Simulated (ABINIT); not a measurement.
# Si3NiP4 (I-42m): G0W0 with ABINIT, start to end, part 2 of 3

How does a plane-wave GW calculation on Si3NiP4 (I-42m) run from the first input to the gap?

ABINIT 10.8.3; LDA and many-body steps on it, plane waves. Known limits of the many-body steps: not at the basis limit; no spin polarisation; d states lean on the start.

So far. Step 2 (Ground state): The gap is indirect, with the least direct gap 0.20 eV higher.

### 3. Bands along the symmetry lines

Level of this step: DFT, LDA, plane waves, norm-conserving pseudopotentials (ABINIT).

Levels along a band path, at the cheap level, show where the edges lie and whether the meshes to come will hold them.

Contents of run.abi:

```
acell 3*1.0 Angstrom
rprim 
  -2.579900000000 2.579900000000 5.175000000000
  2.579900000000 -2.579900000000 5.175000000000
  2.579900000000 2.579900000000 -5.175000000000
ntypat 3
znucl 14 28 15
natom 8
typat 1 1 1 2 3 3 3 3
xred 
  0.500000000000 0.500000000000 0.000000000000
  0.250000000000 0.750000000000 0.500000000000
  0.750000000000 0.250000000000 0.500000000000
  0.000000000000 0.000000000000 0.000000000000
  0.638600000000 0.124200000000 0.000000000000
  0.875800000000 0.875800000000 0.514400000000
  0.124200000000 0.638600000000 0.000000000000
  0.361400000000 0.361400000000 0.485600000000
pp_dirpath "pseudos"
pseudos "Si.upf, Ni.upf, P.upf"
ecut 45
iscf -2
irdden 1
kptopt 0
nkpt 40
kpt 
  0.00000000 0.00000000 0.00000000
  0.00000000 0.00000000 0.12500000
  0.00000000 0.00000000 0.25000000
  0.00000000 0.00000000 0.37500000
  0.00000000 0.00000000 0.50000000
  0.06250000 0.06250000 0.43750000
  0.12500000 0.12500000 0.37500000
  0.18750000 0.18750000 0.31250000
  0.25000000 0.25000000 0.25000000
  0.18750000 0.31250000 0.18750000
  0.12500000 0.37500000 0.12500000
  0.06250000 0.43750000 0.06250000
  0.00000000 0.50000000 0.00000000
  0.00000000 0.37500000 0.00000000
  0.00000000 0.25000000 0.00000000
  0.00000000 0.12500000 0.00000000
  0.00000000 0.00000000 0.00000000
  0.12500000 0.12500000 -0.12500000
  0.25000000 0.25000000 -0.25000000
  0.37500000 0.37500000 -0.37500000
  0.50000000 0.50000000 -0.50000000
  0.45303335 0.54696665 -0.45303335
  0.40606670 0.59393330 -0.40606670
  0.35910004 0.64089996 -0.35910004
  0.31213339 0.68786661 -0.31213339
  -0.31213339 0.31213339 0.31213339
  -0.23410004 0.23410004 0.23410004
  -0.15606670 0.15606670 0.15606670
  -0.07803335 0.07803335 0.07803335
  0.00000000 0.00000000 0.00000000
  -0.00000000 0.00000000 0.50000000
  -0.03106669 0.03106669 0.50000000
  -0.06213339 0.06213339 0.50000000
  -0.09320008 0.09320008 0.50000000
  -0.12426678 0.12426678 0.50000000
  0.50000000 0.50000000 -0.12426678
  0.50000000 0.50000000 -0.21820008
  0.50000000 0.50000000 -0.31213339
  0.50000000 0.50000000 -0.40606670
  0.50000000 0.50000000 -0.50000000
istwfk *1
nband 32
nbdbuf 2
tolwfr 1e-08
nstep 40
prtwf 0
prtvol 0
indata_prefix "in"
outdata_prefix "out"
tmpdata_prefix "tmp"
```

Run with:

```
$ OMP_NUM_THREADS=1 mpirun -n 4 abinit run.abi > log
```

Numbers of over 12 decimals in the logs are rounded to 6 here.

Output:

```text
.Version 10.8.3 of ABINIT. v10.8.2 released Aug 2026.

 Symmetries : space group I-4 2 m (#121); Bravais tI (body-center tetrag.)
[... echo of the input left out ...]
== DATASET  1 ==================================================================
-   mpi_nproc: 4, omp_nthreads: 1 (-1 if OMP is not activated)

--- !DatasetInfo
iteration_state: {dtset: 1, }
dimensions: {natom: 8, nkpt: 40, mband: 32, nsppol: 1, nspinor: 1, nspden: 1, mpw: 13432, }
cutoff_energies: {ecut:  45.0, pawecutdg:  -1.0, }
electrons: {nelect:   5.00000000E+01, charge:   0.00000000E+00, occopt:   1.00000000E+00, tsmear:   1.00000000E-02, }

 Real(R)+Recip(G) space primitive vectors, cartesian coordinates (Bohr,Bohr^-1):
 R(1)= -4.8753044  4.8753044  9.7793327  G(1)=  0.0000000  0.1025577  0.0511282
 R(2)=  4.8753044 -4.8753044  9.7793327  G(2)=  0.1025577  0.0000000  0.0511282
 R(3)=  4.8753044  4.8753044 -9.7793327  G(3)=  0.1025577  0.1025577  0.0000000
 Unit cell volume ucvol=  9.2976393E+02 bohr^3
 Angles (23,13,12)=  1.31910791E+02  1.31910791E+02  7.03699595E+01 degrees

 getcut: wavevector=  0.0000  0.0000  0.0000  ngfft=  75  75  75
         ecut(hartree)=     45.000   => boxcut(ratio)=   2.04828

--- Pseudopotential description ------------------------------------------------
- Si Generated using ONCVPSP code by D. R. Hamann
- 14.00000   4.00000  180309                  znucl, zion, pspdat
12 -1012 2 -1 1510                            pspcod,pspxc,lmax,lloc,mmax
     nproj     2     2     2
  pspatm : epsatm=    6.67003958
         --- l  ekb(1:nproj) -->
             0    5.565958    0.856966
             1    2.726111    0.629828
             2   -2.124804   -0.444604
 pspatm: atomic psp has been read  and splines computed

- Ni Generated using ONCVPSP code by D. R. Hamann
- 28.00000  18.00000  201201                  znucl, zion, pspdat
12 -1012 2 -1 1340                            pspcod,pspxc,lmax,lloc,mmax
     nproj     2     2     2
  pspatm : epsatm=   19.67681024
         --- l  ekb(1:nproj) -->
[...]
pspatm: atomic psp has been read  and splines computed

- P Generated using ONCVPSP code by D. R. Hamann
- 15.00000   5.00000  180309                  znucl, zion, pspdat
12 -1012 2 -1 1298                            pspcod,pspxc,lmax,lloc,mmax
     nproj     2     2     2
  pspatm : epsatm=    7.03163270
         --- l  ekb(1:nproj) -->
[...]
pspatm: atomic psp has been read  and splines computed

--------------------------------------------------------------------------------

================================================================================
 prteigrs : about to open file out_EIG
 Non-SCF case, kpt    1 (  0.00000  0.00000  0.00000), residuals and eigenvalues=
  6.15E-09  4.16E-09  8.29E-09  2.17E-09  9.83E-09  6.88E-09  4.15E-09  6.44E-09
  6.83E-09  3.98E-09  5.51E-09  5.44E-09  3.95E-09  9.19E-09  4.74E-09  3.39E-09
[...]
1.2561E-01  1.2561E-01  1.5346E-01  1.6211E-01  2.0672E-01  2.0672E-01
  2.0986E-01  2.5518E-01  2.5861E-01  2.5861E-01  2.6681E-01  2.8134E-01
  2.9853E-01  3.4160E-01

--- !ResultsGS
iteration_state: {dtset: 1, }
comment   : Summary of ground state results
lattice_vectors:
- [ -4.8753044,   4.8753044,   9.7793327, ]
- [  4.8753044,  -4.8753044,   9.7793327, ]
- [  4.8753044,   4.8753044,  -9.7793327, ]
lattice_lengths: [  11.96547,   11.96547,   11.96547, ]
lattice_angles: [131.911, 131.911,  70.370, ] # degrees, (23, 13, 12)
lattice_volume:   9.2976393E+02
convergence: {deltae:  0.000E+00, res2:  0.000E+00, residm:  9.963E-09, diffor:  0.000E+00, }
etotal    :  -2.08361188E+02
entropy   :   0.00000000E+00
fermie    :   2.44153470E-01
cartesian_stress_tensor: null
pressure_GPa: null
xred      :
- [  5.0000E-01,   5.0000E-01,  -1.0795E-17, Si]
- [  2.5000E-01,   7.5000E-01,   5.0000E-01, Si]
- [  7.5000E-01,   2.5000E-01,   5.0000E-01, Si]
- [  0.0000E+00,   0.0000E+00,   0.0000E+00, Ni]
- [  6.3860E-01,   1.2420E-01,   1.1703E-17,  P]
- [  8.7580E-01,   8.7580E-01,   5.1440E-01,  P]
- [  1.2420E-01,   6.3860E-01,  -2.8172E-17,  P]
- [  3.6140E-01,   3.6140E-01,   4.8560E-01,  P]
cartesian_forces: null
force_length_stats: {min: null, max: null, mean: null, }

 Integrated electronic density in atomic spheres:
 ------------------------------------------------
 Atom  Sphere_radius  Integrated_density
[...]
================================================================================

 ----iterations are completed or convergence reached----

 Mean square residual over all n,k,spin=   57.490E-10; max=  99.635E-10
 reduced coordinates (array xred) for    8 atoms
[...]
0.124200000000      0.638600000000     -0.000000000000
       0.361400000000      0.361400000000      0.485600000000

 cartesian coordinates (angstrom) at end:
    1     -0.000000    -0.000000     5.175000
    2      2.579900     0.000000     2.587500
    3      0.000000     2.579900     2.587500
[...]
7      1.327101    -1.327101     3.947490
    8      1.252799     1.252799     1.227510
 length scales=  1.889726125908  1.889726125908  1.889726125908 bohr
              =  1.000000000000  1.000000000000  1.000000000000 angstroms
 prteigrs : about to open file out_EIG
 Eigenvalues (hartree) for nkpt=  40  k points:
 kpt#   1, nband= 32, wtk=  1.00000, kpt=  0.0000  0.0000  0.0000 (reduced coord)
[...]
kpt#   2, nband= 32, wtk=  1.00000, kpt=  0.0000  0.0000  0.1250 (reduced coord)
[...]
kpt#   3, nband= 32, wtk=  1.00000, kpt=  0.0000  0.0000  0.2500 (reduced coord)
[...]
kpt#  39, nband= 32, wtk=  1.00000, kpt=  0.5000  0.5000 -0.4061 (reduced coord)
[...]
kpt#  40, nband= 32, wtk=  1.00000, kpt=  0.5000  0.5000 -0.5000 (reduced coord)
[...]
0.09597    0.09609    0.12561    0.12561    0.15346    0.16211    0.20672    0.20672
   0.20986    0.25518    0.25861    0.25861    0.26681    0.28134    0.29853    0.34160

== END DATASET(S) ==============================================================
================================================================================

 -outvars: echo values of variables after computation  --------
            nband          32
             nkpt          40
          spgroup         121
 [... the other variables as echoed above ...]

 Calculation completed.
```

It took 2.9 min on 4 MPI ranks of Arm Neoverse V2, shared host; peak memory 0.71 GiB; 12 min of CPU time.

This step gave:

```
gap                        : 0.2996 eV
k of the valence top       : 0, 0, 0
k of the conduction bottom : 0.375, 0.375, -0.375
least direct gap           : 0.5018 eV
```

The gap is 0.300 eV, −0.001 eV from the run before at this level.

Electronic bands along the path, in eV, zero at the top of the highest filled band:

```csv
point,band 22,band 23,band 24,band 25,band 26,band 27,band 28,band 29
Γ,-1.64,-0.41,0.00,0.00,0.50,0.69,2.15,2.15
halfway,-1.60,-1.37,-1.05,-0.11,0.79,2.02,2.23,2.53
X,-1.54,-0.74,-0.39,-0.31,0.68,1.35,1.56,2.57
halfway,-1.54,-1.05,-0.43,-0.35,0.93,1.36,1.97,2.58
P,-1.53,-1.39,-0.42,-0.42,1.27,1.27,2.46,2.79
halfway,-1.66,-1.07,-0.84,-0.80,1.63,1.73,2.21,2.42
N,-1.64,-1.48,-1.28,-0.71,1.73,1.95,2.07,3.02
halfway,-1.78,-0.97,-0.91,-0.34,1.28,1.51,1.88,1.91
Γ,-1.64,-0.41,0.00,0.00,0.50,0.69,2.15,2.15
halfway,-1.93,-1.05,-0.73,-0.73,0.31,1.06,1.44,1.56
M,-2.23,-1.02,-1.02,-0.93,0.30,0.39,0.39,0.62
halfway,-1.98,-1.27,-1.04,-0.97,0.36,1.00,1.01,1.06
S,-1.73,-1.49,-0.83,-0.77,0.51,1.90,2.03,2.24
jump to S0,-1.73,-1.49,-0.83,-0.77,0.51,1.90,2.03,2.24
halfway,-1.75,-0.94,-0.88,-0.75,1.35,1.79,2.16,2.25
Γ,-1.64,-0.41,0.00,0.00,0.50,0.69,2.15,2.15
jump to X,-1.54,-0.74,-0.39,-0.31,0.68,1.35,1.56,2.57
halfway,-1.60,-0.90,-0.42,-0.35,0.73,1.63,1.66,2.53
R,-1.70,-1.15,-0.64,-0.47,0.95,1.84,2.30,2.43
jump to G,-1.70,-1.15,-0.64,-0.47,0.95,1.84,2.30,2.43
halfway,-1.83,-1.44,-1.12,-0.89,0.92,0.99,1.29,1.51
M,-2.23,-1.02,-1.02,-0.93,0.30,0.39,0.39,0.62
```

### 4. Empty states on the mesh, 4×4×4 mesh, 228 bands

The sums over transitions need many empty states on a uniform mesh; this step solves for them.

Contents of run.abi:

```
acell 3*1.0 Angstrom
rprim 
  -2.579900000000 2.579900000000 5.175000000000
  2.579900000000 -2.579900000000 5.175000000000
  2.579900000000 2.579900000000 -5.175000000000
ntypat 3
znucl 14 28 15
natom 8
typat 1 1 1 2 3 3 3 3
xred 
  0.500000000000 0.500000000000 0.000000000000
  0.250000000000 0.750000000000 0.500000000000
  0.750000000000 0.250000000000 0.500000000000
  0.000000000000 0.000000000000 0.000000000000
  0.638600000000 0.124200000000 0.000000000000
  0.875800000000 0.875800000000 0.514400000000
  0.124200000000 0.638600000000 0.000000000000
  0.361400000000 0.361400000000 0.485600000000
pp_dirpath "pseudos"
pseudos "Si.upf, Ni.upf, P.upf"
ecut 45
ngkpt 4 4 4
nshiftk 1
shiftk 0 0 0
kptopt 1
chksymbreak 0
iscf -2
irdden 1
istwfk *1
nband 228
nbdbuf 20
tolwfr 1e-09
nstep 60
prtvol 0
indata_prefix "in"
outdata_prefix "out"
tmpdata_prefix "tmp"
```

Output:

```text
.Version 10.8.3 of ABINIT. v10.8.2 released Aug 2026.

 Symmetries : space group I-4 2 m (#121); Bravais tI (body-center tetrag.)
[... echo of the input left out ...]
== DATASET  1 ==================================================================
-   mpi_nproc: 4, omp_nthreads: 1 (-1 if OMP is not activated)

--- !DatasetInfo
iteration_state: {dtset: 1, }
dimensions: {natom: 8, nkpt: 13, mband: 228, nsppol: 1, nspinor: 1, nspden: 1, mpw: 13432, }
cutoff_energies: {ecut:  45.0, pawecutdg:  -1.0, }
electrons: {nelect:   5.00000000E+01, charge:   0.00000000E+00, occopt:   1.00000000E+00, tsmear:   1.00000000E-02, }

 Real(R)+Recip(G) space primitive vectors, cartesian coordinates (Bohr,Bohr^-1):
 R(1)= -4.8753044  4.8753044  9.7793327  G(1)=  0.0000000  0.1025577  0.0511282
 R(2)=  4.8753044 -4.8753044  9.7793327  G(2)=  0.1025577  0.0000000  0.0511282
 R(3)=  4.8753044  4.8753044 -9.7793327  G(3)=  0.1025577  0.1025577  0.0000000
 Unit cell volume ucvol=  9.2976393E+02 bohr^3
 Angles (23,13,12)=  1.31910791E+02  1.31910791E+02  7.03699595E+01 degrees

 getcut: wavevector=  0.0000  0.0000  0.0000  ngfft=  75  75  75
         ecut(hartree)=     45.000   => boxcut(ratio)=   2.04828

--- Pseudopotential description ------------------------------------------------
- Si Generated using ONCVPSP code by D. R. Hamann
- 14.00000   4.00000  180309                  znucl, zion, pspdat
12 -1012 2 -1 1510                            pspcod,pspxc,lmax,lloc,mmax
     nproj     2     2     2
  pspatm : epsatm=    6.67003958
         --- l  ekb(1:nproj) -->
             0    5.565958    0.856966
             1    2.726111    0.629828
             2   -2.124804   -0.444604
 pspatm: atomic psp has been read  and splines computed

- Ni Generated using ONCVPSP code by D. R. Hamann
- 28.00000  18.00000  201201                  znucl, zion, pspdat
12 -1012 2 -1 1340                            pspcod,pspxc,lmax,lloc,mmax
     nproj     2     2     2
  pspatm : epsatm=   19.67681024
         --- l  ekb(1:nproj) -->
[...]
pspatm: atomic psp has been read  and splines computed

- P Generated using ONCVPSP code by D. R. Hamann
- 15.00000   5.00000  180309                  znucl, zion, pspdat
12 -1012 2 -1 1298                            pspcod,pspxc,lmax,lloc,mmax
     nproj     2     2     2
  pspatm : epsatm=    7.03163270
         --- l  ekb(1:nproj) -->
[...]
pspatm: atomic psp has been read  and splines computed

--------------------------------------------------------------------------------

================================================================================
 prteigrs : about to open file out_EIG
 Non-SCF case, kpt    1 (  0.00000  0.00000  0.00000), residuals and eigenvalues=
  4.27E-10  7.85E-10  3.10E-10  2.07E-10  4.50E-10  5.04E-10  1.75E-10  5.23E-10
  3.14E-10  4.52E-10  6.50E-10  8.92E-10  5.33E-10  8.55E-10  4.57E-10  2.79E-10
  4.76E-10  2.12E-10  1.92E-10  8.14E-10  3.60E-10  3.16E-10  3.40E-10  1.89E-10
[...]
5.39E-05  3.72E-04  3.14E-04  5.55E-04
 -3.5183E+00 -2.0792E+00 -2.0792E+00 -2.0781E+00 -2.8785E-01 -1.6565E-01
 -1.6228E-01 -1.6228E-01 -9.8283E-02 -8.7631E-02  1.7205E-02  2.0898E-02
  4.5707E-02  4.5707E-02  5.8203E-02  9.2817E-02  9.2817E-02  1.2306E-01
[...]
2.4955E+00  2.4955E+00  2.5043E+00  2.5043E+00  2.5111E+00  2.5165E+00
  2.5203E+00  2.5228E+00  2.5296E+00  2.5304E+00  2.5475E+00  2.5681E+00
 prteigrs : prtvol=0 or 1, do not print more k-points.

--- !ResultsGS
iteration_state: {dtset: 1, }
comment   : Summary of ground state results
lattice_vectors:
- [ -4.8753044,   4.8753044,   9.7793327, ]
- [  4.8753044,  -4.8753044,   9.7793327, ]
- [  4.8753044,   4.8753044,  -9.7793327, ]
lattice_lengths: [  11.96547,   11.96547,   11.96547, ]
lattice_angles: [131.911, 131.911,  70.370, ] # degrees, (23, 13, 12)
lattice_volume:   9.2976393E+02
convergence: {deltae:  0.000E+00, res2:  0.000E+00, residm:  9.993E-10, diffor:  0.000E+00, }
etotal    :  -2.08361188E+02
entropy   :   0.00000000E+00
fermie    :   2.44153470E-01
cartesian_stress_tensor: null
pressure_GPa: null
xred      :
- [  5.0000E-01,   5.0000E-01,  -1.0795E-17, Si]
- [  2.5000E-01,   7.5000E-01,   5.0000E-01, Si]
- [  7.5000E-01,   2.5000E-01,   5.0000E-01, Si]
- [  0.0000E+00,   0.0000E+00,   0.0000E+00, Ni]
- [  6.3860E-01,   1.2420E-01,   1.1703E-17,  P]
- [  8.7580E-01,   8.7580E-01,   5.1440E-01,  P]
- [  1.2420E-01,   6.3860E-01,  -2.8172E-17,  P]
- [  3.6140E-01,   3.6140E-01,   4.8560E-01,  P]
cartesian_forces: null
force_length_stats: {min: null, max: null, mean: null, }

 Integrated electronic density in atomic spheres:
 ------------------------------------------------
 Atom  Sphere_radius  Integrated_density
[...]
================================================================================

 ----iterations are completed or convergence reached----

 Mean square residual over all n,k,spin=   40.603E-11; max=  99.930E-11
 reduced coordinates (array xred) for    8 atoms
[...]
0.124200000000      0.638600000000     -0.000000000000
       0.361400000000      0.361400000000      0.485600000000

 cartesian coordinates (angstrom) at end:
    1     -0.000000    -0.000000     5.175000
    2      2.579900     0.000000     2.587500
[...]
8      1.252799     1.252799     1.227510
 length scales=  1.889726125908  1.889726125908  1.889726125908 bohr
              =  1.000000000000  1.000000000000  1.000000000000 angstroms
 prteigrs : about to open file out_EIG
 Eigenvalues (hartree) for nkpt=  13  k points:
 kpt#   1, nband=228, wtk=  0.01563, kpt=  0.0000  0.0000  0.0000 (reduced coord)
[...]
2.39471    2.40924    2.44137    2.45787    2.45977    2.45977    2.46506    2.46506
   2.49546    2.49548    2.50427    2.50434    2.51110    2.51648    2.52030    2.52279
   2.52957    2.53040    2.54753    2.56809
 prteigrs : prtvol=0 or 1, do not print more k-points.

== END DATASET(S) ==============================================================
================================================================================

 -outvars: echo values of variables after computation  --------
            nband         228
             nkpt          13
          spgroup         121
 [... the other variables as echoed above ...]

 Calculation completed.
```

Wall time 10 min (4 MPI ranks); peak memory 1.1 GiB; 40 min of CPU time.

This step gave:

* gap: 0.3001 eV
* k of the valence top: 0, 0, 0
* k of the conduction bottom: 0.5, 0.5, 0.5
* least direct gap: 0.5018 eV
* k points computed: 13
* lowest point of the top converged band, above the valence top: 57.0593 eV

On this mesh the gap is 0.300 eV.

### 5. Screening, 4×4×4 mesh, 99 bands, screening to 98 eV

The RPA dielectric matrix is built and inverted for each q.

This step: RPA screening on LDA, plane waves, norm-conserving pseudopotentials.

run.abi, as its differences from that of step 4:

```diff
@@ -26,10 +26,11 @@
 chksymbreak 0
-iscf -2
-irdden 1
 istwfk *1
-nband 228
-nbdbuf 20
-tolwfr 1e-09
-nstep 60
-prtvol 0
+occopt 1
+irdwfk 1
+optdriver 3
+nband 99
+ecuteps 3.6
+inclvkb 2
+awtr 1
+symchi 1
 indata_prefix "in"
@@ -37 +38,2 @@
 tmpdata_prefix "tmp"
+gwmem 10
```

Output:

```text
.Version 10.8.3 of ABINIT. v10.8.2 released Aug 2026.

 Symmetries : space group I-4 2 m (#121); Bravais tI (body-center tetrag.)
[... echo of the input left out ...]
== DATASET  1 ==================================================================
-   mpi_nproc: 4, omp_nthreads: 1 (-1 if OMP is not activated)

--- !DatasetInfo
iteration_state: {dtset: 1, }
dimensions: {natom: 8, nkpt: 13, mband: 99, nsppol: 1, nspinor: 1, nspden: 1, mpw: 13432, }
cutoff_energies: {ecut:  45.0, pawecutdg:  -1.0, }
electrons: {nelect:   5.00000000E+01, charge:   0.00000000E+00, occopt:   1.00000000E+00, tsmear:   1.00000000E-02, }

 SCREENING: Calculation of the susceptibility and dielectric matrices

 Based on a program developped by R.W. Godby, V. Olevano, G. Onida, and L. Reining.
 Incorporated in ABINIT by V. Olevano, G.-M. Rignanese, and M. Torrent.
.Using double precision arithmetic ; gwpc =  8

[... cell and pseudopotentials left out ...]
--------------------------------------------------------------------------------

 ==== K-mesh for the wavefunctions ====
 Number of points in the irreducible wedge :    13
[... list of points left out ...]
 Together with  8 symmetry operations and time-reversal symmetry
 yields    64 points in the full Brillouin Zone.

 ==== Q-mesh for the screening function ====
 Number of points in the irreducible wedge :    13
[... list of points left out ...]
 Together with  8 symmetry operations and time-reversal symmetry
 yields    64 points in the full Brillouin Zone.

 setmesh: FFT mesh size selected  =    72x   72x   72
          total number of points  =       373248

 vcoul_init : cutoff-mode = AUXILIARY_FUNCTION
 q-points for optical limit:   1
     1)      0.000010    0.000020    0.000030

- screening: taking advantage of time-reversal symmetry
- Maximum band index for partially occupied states nbvw = 25
- Remaining bands to be divided among processors   nbcw = 74
- Number of bands treated by each node ~18

 Number of electrons calculated from density =   50.0000; Expected =   50.0000
 average of density, n =  0.053777
 r_s =    1.6435
 omega_plasma =   22.3694 [eV]

 calculating chi0 at frequencies [eV] :
  1    0.000000E+00    0.000000E+00
  2    0.000000E+00    2.236940E+01

--------------------------------------------------------------------------------
  q-point number  1        q = ( 0.000000, 0.000000, 0.000000) [r.l.u.]
--------------------------------------------------------------------------------
[... chi0 elements left out ...]
 For q-point:  0.000010 0.000020 0.000030
  dielectric constant =  18.8578
  dielectric constant without local fields =  20.1379

  Average fulfillment of the sum rule on Im[epsilon] for q-point    1 :     46.33  [%]
[... wings left out ...]
  q-point number  2        q = ( 0.250000, 0.000000, 0.000000) [r.l.u.]
--------------------------------------------------------------------------------
[... chi0 elements left out ...]
  Average fulfillment of the sum rule on Im[epsilon] for q-point    2 :     56.16  [%]

 [... 11 further q-points ...]
```

The job ended after 30 min (4 MPI ranks; peak memory 1.8 GiB).

This step gave:

| Item | Value |
| --- | --- |
| ε∞ with local fields, on this mesh, along the program's q direction | 18.86 |
| the same without local fields | 20.14 |
| plasma frequency | 22.37 eV |
| plane waves in the screening matrix | 313 |

Local fields lower ε∞ by 6 %.

(Continued in part 3 of 3.)

[Paths, hosts, dates, memory and timing lines, banners, echoed tables and standing remarks are left out of the program output.]

[Logs are printed without paths, hosts, clocks, repeated set-up lines and the standing remarks that a program may print on its own settings, such as how far it seeks lower states.]

[Runs of the session that timed out or met a known fault of the program may be left out.]

[Hosts, paths, dates, database ids (printed as entryN), source tags and the programs' standing remarks are cut or masked in the printed files.]

[G0W0 gaps are taken among the corrected bands and points alone; a level outside them can change the order at an edge.]

[Where the unnamed code stands beside ABINIT at settings called matched, ABINIT's density can come from a denser mesh and the files from another edition; pairs whose starting gaps differed by over 0.03 eV were left out, so agreement reads better than it is.]
